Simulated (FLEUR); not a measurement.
## EuS: parallel and opposed starts

Does EuS prefer parallel or opposed moments?

Calculated with FLEUR MaX-R8.1; LDA (VWN) with U = 4.02 eV, J = 0.7 eV on Eu f; all-electron FLAPW, Dirac cores, scalar-relativistic bands.

The database entry behind the starting cell differs from later determinations by our own check (0.1 to 0.3 % short, probably kX units), so it need not match the best structure at ambient conditions.

## 1. The starting structure

The structure is cubic, space group Fm-3m (No. 225). The conventional cell has a = 5.957 Å, b = 5.957 Å, c = 5.957 Å, α = 90.00°, β = 90.00°, γ = 90.00°. Nearest to Eu lie 6 S at 2.98 Å. S has 6 Eu at 2.98 Å nearest. Farther neighbours and most contacts between anions are not listed.

Coordinates:

```
Eu S
1.0
     0.00000    2.97850    2.97850
     2.97850    0.00000    2.97850
     2.97850    2.97850    0.00000
Eu S
1 1
Direct
  0.00000 0.00000 0.00000
  0.50000 0.50000 0.50000
```

## 2. Run 1 (ferro +)

The parallel start is the test of whether parallel moments hold. The U counters the self-interaction that shrinks the moments of a localised shell.

The file n_mmp_mat seeds the f occupations with whole cubic orbitals by Hund's first rule, so that the U acts from the first pass. inpgen writes inp.xml from crystal.txt; cutoffs, mixing, functional, smearing and local orbitals are then set in the file. The k list default-1 (kpts.xml, not shown) is a Γ-centred 6×6×6 mesh; where the ranks do not divide the number of points, some are split in two of half the weight.

Contents of inp.xml:

```
<?xml version="1.0" encoding="UTF-8" standalone="no"?>
<fleurInput fleurInputVersion="0.39">
   <comment>
      EuS
   </comment>
   <calculationSetup>
      <cutoffs Kmax="3.6" Gmax="10.8" GmaxXC="10.8" numbands="0"/>
      <scfLoop itmax="130" minDistance="0.0001" maxIterBroyd="15" imix="Anderson" alpha="0.05" precondParam="0.0" spinf="2.0" sdNocoIR="T"/>
      <coreElectrons ctail="T" frcor="F" kcrel="0" coretail_lmax="0"/>
      <xcFunctional name="vwn" relativisticCorrections="F"/>
      <magnetism jspins="2"/>
      <soc l_soc="F" theta="0.0" phi="0.0" spav="F"/>
      <expertModes spex="0" secvar="F"/>
      <geometryOptimization l_f="F" forcealpha="1.0" forcemix="BFGS" epsdisp="0.00001" epsforce="0.00001"/>
      <ldaU l_linMix="F" mixParam="0.05" spinf="1.0"/>
   </calculationSetup>
   <cell>
      <bzIntegration valenceElectrons="23.0" mode="hist" fermiSmearingEnergy="0.00110248">
         <kPointListSelection listName="default-1"/>
         <xi:include xmlns:xi="http://www.w3.org/2001/XInclude" href="kpts.xml"> </xi:include>
      </bzIntegration>
      <xi:include xmlns:xi="http://www.w3.org/2001/XInclude" href="sym.xml"> </xi:include>
      <bulkLattice scale="1.0">
         <bravaisMatrix>
            <row-1>    0.0000000000000000     5.6285492621210995     5.6285492621210995</row-1>
            <row-2>    5.6285492621210995     0.0000000000000000     5.6285492621210995</row-2>
            <row-3>    5.6285492621210995     5.6285492621210995     0.0000000000000000</row-3>
         </bravaisMatrix>
      </bulkLattice>
   </cell>
   <atomSpecies>
      <species name="Europium (7.000" element="Eu" atomicNumber="63">
         <mtSphere radius="2.8" gridPoints="925" logIncrement="0.014"/>
         <atomicCutoffs lmax="10" lnonsphr="8"/>
         <electronConfig flipSpins="F">
            <coreConfig>(1s1/2) (2s1/2) (2p1/2) (2p3/2) (3s1/2) (3p1/2) (3p3/2) (4s1/2) (3d3/2) (3d5/2) (4p1/2) (4p3/2) (4d3/2) (4d5/2)</coreConfig>
            <valenceConfig>(5s1/2) (5p1/2) (5p3/2) (6s1/2) (4f5/2) (4f7/2)</valenceConfig>
            <stateOccupation state="(4f5/2)" spinUp="3.0" spinDown="0.0"/>
            <stateOccupation state="(4f7/2)" spinUp="4.0" spinDown="0.0"/>
         </electronConfig>
         <energyParameters s="6" p="6" d="5" f="4"/>
         <ldaU l="3" U="4.02" J="0.7" l_amf="F"/>
         <lo type="SCLO" l="0" n="5" eDeriv="0"/>
         <lo type="SCLO" l="1" n="5" eDeriv="0"/>
      </species>
      <species name="Sulfur (S)" element="S" atomicNumber="16">
         <mtSphere radius="2.17" gridPoints="717" logIncrement="0.016"/>
         <atomicCutoffs lmax="8" lnonsphr="6"/>
         <electronConfig flipSpins="F">
            <coreConfig>(1s1/2) (2s1/2) (2p1/2) (2p3/2)</coreConfig>
            <valenceConfig>(3s1/2) (3p1/2) (3p3/2)</valenceConfig>
            <stateOccupation state="(3p1/2)" spinUp="0.666667" spinDown="0.666667"/>
            <stateOccupation state="(3p3/2)" spinUp="1.333333" spinDown="1.333333"/>
         </electronConfig>
         <energyParameters s="3" p="3" d="3" f="4"/>
      </species>
   </atomSpecies>
   <atomGroups>
      <atomGroup species="Europium (7.000">
         <relPos label="                   1">.0000000000 .0000000000 .0000000000</relPos>
         <force calculate="T" relaxXYZ="TTT"/>
      </atomGroup>
      <atomGroup species="Sulfur (S)">
         <relPos label="                   2">1.000/2.000 1.000/2.000 1.000/2.000</relPos>
         <force calculate="T" relaxXYZ="TTT"/>
      </atomGroup>
   </atomGroups>
   <output dos="F" band="F" slice="F">
      <bandDOS minEnergy="-.5*Htr" maxEnergy="0.5*Htr" sigma="0.015" storeEVData="T"/>
      <plotting iplot="0" polar="F">
         <plot TwoD="T" vec1="  1.0  0.0  0.0" vec2="  0.0  1.0  0.0" vec3="  0.0  0.0  1.0" zero="  0.0  0.0  0.0" file="plot"/>
      </plotting>
      <moessbauerParams electricFieldGradient="F" isomerShift="F" coreHyperfine="F" valenceHyperfine="F"/>
   </output>
</fleurInput>
```

Contents of crystal.txt:

```
EuS
&input film=F cartesian=F /
0.00000000000  2.97850000000  2.97850000000
2.97850000000  0.00000000000  2.97850000000
2.97850000000  2.97850000000  0.00000000000
1.8897261246
1.0 1.0 1.0

2
63 0.00000000000  0.00000000000  0.00000000000 : 7.000
16 0.50000000000  0.50000000000  0.50000000000

&kpt div1=6 div2=6 div3=6 gamma=T /
```

On the command line:

```bash
> OMP_NUM_THREADS=1 inpgen -f crystal.txt > inpgen.log  # inp.xml is then edited as shown
> OMP_NUM_THREADS=1 mpirun -n 4 fleur_MPI > fleur.log
```

The program printed:

```text
Welcome to FLEUR        (www.flapw.de)
      MaX-Release 8.1          (www.max-centre.eu)

 ========== k-point set info ==========
 Selected k-point list: default-1
 k-point list type: mesh
 6 x 6 x 6
 Number of k points: 16

 ------------Calculation Setup---------------------------
 Number of MPI-tasks      :            4
 Number of PE/node        :            4
 Number of OMP-threads    :            1
 k-points in parallel     :            4
 pe's per k-point         :            1
 No of k-point loops      :            4
 Eigenvalue solver        :       lapack
 Number of basis functions:          307
 Approximate size of matrices (H+S) per k-point:         0.001 GB
 --------------------------------------------------------
 Iteration:     1   Distance:       8.47539519 me/bohr^3
 Iteration:     2   Distance:       6.59082077 me/bohr^3
 Iteration:     3   Distance:       3.85165646 me/bohr^3
 Iteration:     4   Distance:       3.20662421 me/bohr^3
 Iteration:     5   Distance:       2.00007663 me/bohr^3
 Iteration:     6   Distance:       2.08411957 me/bohr^3
 Iteration:     7   Distance:       0.62832471 me/bohr^3
 Iteration:     8   Distance:       0.31237590 me/bohr^3
 Iteration:     9   Distance:       0.04788111 me/bohr^3
 Iteration:    10   Distance:       0.04351366 me/bohr^3
 Iteration:    11   Distance:       0.00788731 me/bohr^3
 Iteration:    12   Distance:       0.00875710 me/bohr^3
 Iteration:    13   Distance:       0.00205493 me/bohr^3
 Iteration:    14   Distance:       0.00076182 me/bohr^3
 Iteration:    15   Distance:       0.00023352 me/bohr^3
 Iteration:    16   Distance:       0.00020538 me/bohr^3
 Iteration:    17   Distance:       0.00009804 me/bohr^3

 ********************************************************************
 Run finished successfully
 Stop message:
   all done
 ********************************************************************

--- out.xml (last complete iteration) ---
<iteration numberForCurrentRun="   17" overallNumber="   17">
         [... left out ...]
         <bandgap value="0.1535955215" units="eV"/>
         <sumValenceSingleParticleEnergies value="-2.9551951959" units="Htr"/>
         <FermiEnergy value="0.2409844637" units="Htr"/>
         <valenceDensity>
            <mtCharges spin="1">
               <mtCharge atomType="1" total="11.0201201" s="1.0434007" p="2.9374907" d="0.2062377" f="6.8299778"/>
               <mtCharge atomType="2" total="2.1921915" s="0.7458218" p="1.4328372" d="0.0121202" f="0.0011335"/>
            </mtCharges>
            <mtCharges spin="2">
               <mtCharge atomType="1" total="4.1211712" s="1.0367892" p="2.9091124" d="0.1506722" f="0.0215224"/>
               <mtCharge atomType="2" total="2.2516719" s="0.7518808" p="1.4953199" d="0.0037964" f="0.0005369"/>
            </mtCharges>
            <spinDependentCharge spin="1" total="15.0000000" interstitial="1.7876884" mtSpheres="13.2123116"/>
            <spinDependentCharge spin="2" total="8.0000000" interstitial="1.6271569" mtSpheres="6.3728431"/>
            <totalCharge value="23.0000000000"/>
         </valenceDensity>
         [... left out ...]
         <allElectronCharges>
            <spinDependentCharge spin="1" total="43.0000000" interstitial="1.7877411" mtSpheres="41.2122589"/>
            <spinDependentCharge spin="2" total="36.0000000" interstitial="1.6272117" mtSpheres="34.3727883"/>
            <totalCharge value="78.9999999864"/>
         </allElectronCharges>
         <magneticMomentsInMTSpheres units="muBohr">
            <globalMagMoment atomType="1" vec="0.00000   0.00000   6.89895"/>
            <localMagMoment atomType="1" vec="0.00000   0.00000   6.89895"/>
            <globalMagMoment atomType="2" vec="0.00000   0.00000  -0.05948"/>
            <localMagMoment atomType="2" vec="0.00000   0.00000  -0.05948"/>
         </magneticMomentsInMTSpheres>
         <moessbauerParams unitsHFF="kG" unitsIS="e/bohr^3" unitsEFG="Htr/bohr^2">
         </moessbauerParams>
         <totalEnergy value="   -11243.2861649494" units="Htr">
            <sumOfEigenvalues value="    -6892.7543958299">
               <coreElectrons value="-6889.7992006340"/>
               <valenceElectrons value="-2.9551951959"/>
            </sumOfEigenvalues>
            <densityCoulombPotentialIntegral value="-18736.0879363924"/>
            <densityEffectivePotentialIntegral value="-19081.9379779368"/>
            <chargeDenXCDenIntegral value="-260.7422376613"/>
            <FockExchangeEnergyValence value="0.0000000000"/>
            <FockExchangeEnergyCore value="0.0000000000"/>
            <atomTypeDependentContributions atomType="1">
               <electronNucleiInteractionDifferentMTs value="13297.7121274469"/>
               <MadelungTerm value="-27.5212135455"/>
            </atomTypeDependentContributions>
            <atomTypeDependentContributions atomType="2">
               <electronNucleiInteractionDifferentMTs value="471.3182419535"/>
               <MadelungTerm value="-7.5385038179"/>
            </atomTypeDependentContributions>
            <dftUCorrection value="-0.4065455650"/>
            <tkbTimesEntropy value="0.0000194326"/>
            <freeEnergy value="-11243.2861843820"/>
            <extrapolationTo0K value="-11243.2861746657"/>
         </totalEnergy>
         <ldaUDensityMatrix>
            <densityMatrixFor spin="1" atomType="1" uIndex="1" l="3" U="4.02000000" J="0.70000000">
               (+0.97488,+0.00000) (+0.00000,+0.00000) (+0.00000,+0.00000) (+0.00000,+0.00000) (-0.00298,+0.00000) (+0.00000,+0.00000) (+0.00000,+0.00000)
               (+0.00000,+0.00000) (+0.97740,+0.00000) (+0.00000,+0.00000) (+0.00000,+0.00000) (+0.00000,+0.00000) (+0.00133,+0.00000) (+0.00000,+0.00000)
               (+0.00000,+0.00000) (+0.00000,+0.00000) (+0.97642,+0.00000) (+0.00000,+0.00000) (+0.00000,+0.00000) (+0.00000,+0.00000) (-0.00298,+0.00000)
               (+0.00000,+0.00000) (+0.00000,+0.00000) (+0.00000,+0.00000) (+0.97258,+0.00000) (+0.00000,+0.00000) (+0.00000,+0.00000) (+0.00000,+0.00000)
               (-0.00298,+0.00000) (+0.00000,+0.00000) (+0.00000,+0.00000) (+0.00000,+0.00000) (+0.97642,+0.00000) (+0.00000,+0.00000) (+0.00000,+0.00000)
               (+0.00000,+0.00000) (+0.00133,+0.00000) (+0.00000,+0.00000) (+0.00000,+0.00000) (+0.00000,+0.00000) (+0.97740,+0.00000) (+0.00000,+0.00000)
               (+0.00000,+0.00000) (+0.00000,+0.00000) (-0.00298,+0.00000) (+0.00000,+0.00000) (+0.00000,+0.00000) (+0.00000,+0.00000) (+0.97488,+0.00000)
            </densityMatrixFor>
            <densityMatrixFor spin="2" atomType="1" uIndex="1" l="3" U="4.02000000" J="0.70000000">
               (+0.00408,+0.00000) (+0.00000,+0.00000) (+0.00000,+0.00000) (+0.00000,+0.00000) (+0.00194,+0.00000) (+0.00000,+0.00000) (+0.00000,+0.00000)
               (+0.00000,+0.00000) (+0.00082,+0.00000) (+0.00000,+0.00000) (+0.00000,+0.00000) (+0.00000,+0.00000) (+0.00076,+0.00000) (+0.00000,+0.00000)
               (+0.00000,+0.00000) (+0.00000,+0.00000) (+0.00308,+0.00000) (+0.00000,+0.00000) (+0.00000,+0.00000) (+0.00000,+0.00000) (+0.00194,+0.00000)
               (+0.00000,+0.00000) (+0.00000,+0.00000) (+0.00000,+0.00000) (+0.00558,+0.00000) (+0.00000,+0.00000) (+0.00000,+0.00000) (+0.00000,+0.00000)
               (+0.00194,+0.00000) (+0.00000,+0.00000) (+0.00000,+0.00000) (+0.00000,+0.00000) (+0.00308,+0.00000) (+0.00000,+0.00000) (+0.00000,+0.00000)
               (+0.00000,+0.00000) (+0.00076,+0.00000) (+0.00000,+0.00000) (+0.00000,+0.00000) (+0.00000,+0.00000) (+0.00082,+0.00000) (+0.00000,+0.00000)
               (+0.00000,+0.00000) (+0.00000,+0.00000) (+0.00194,+0.00000) (+0.00000,+0.00000) (+0.00000,+0.00000) (+0.00000,+0.00000) (+0.00408,+0.00000)
            </densityMatrixFor>
         </ldaUDensityMatrix>
         <ldaUDensityMatrixConvergence>
            <distance spin="1" distance="0.000007"/>
            <distance spin="2" distance="0.000000"/>
         </ldaUDensityMatrixConvergence>
         <densityConvergence units="me/bohr^3">
            <chargeDensity spin="1" distance="0.0000816109"/>
            <chargeDensity spin="2" distance="0.0000405893"/>
            <overallChargeDensity distance="0.0000980441"/>
            <spinDensity distance="0.0000836840"/>
         </densityConvergence>
      </iteration>
```

Run time: 9.1 s. Hardware: 4 MPI ranks of Intel Xeon Platinum 8559C (Emerald Rapids), shared host; peak memory 0.25 GiB; 35 s of CPU time.

Read from the output:

| Item | Value |
| --- | --- |
| free energy | -305945.4030 eV |
| program's band gap on this mesh (in a metal only a level spacing) | 0.1536 eV |
| magnetization | 7 μB |
| final state | ferromagnetic, with opposed induced moments |
| largest moment | 6.899 μB |

After 17 cycles the largest moment stands at 6.90 μB.

[end of part 1 of 2]

[Logs and program files are shortened in this print: banners, set-up blocks, solver, clock and traceback lines can be left out without a mark of their own.]

[Logs are printed without paths, hosts, clocks, repeated set-up lines and the standing remarks that a program may print on its own settings, such as how far it seeks lower states.]

[Hosts, paths, dates, database ids (printed as entryN), source tags and the programs' standing remarks are cut or masked in the printed files.]

[Where a cell is said to come from a database of computed structures, the database is the Materials Project.]
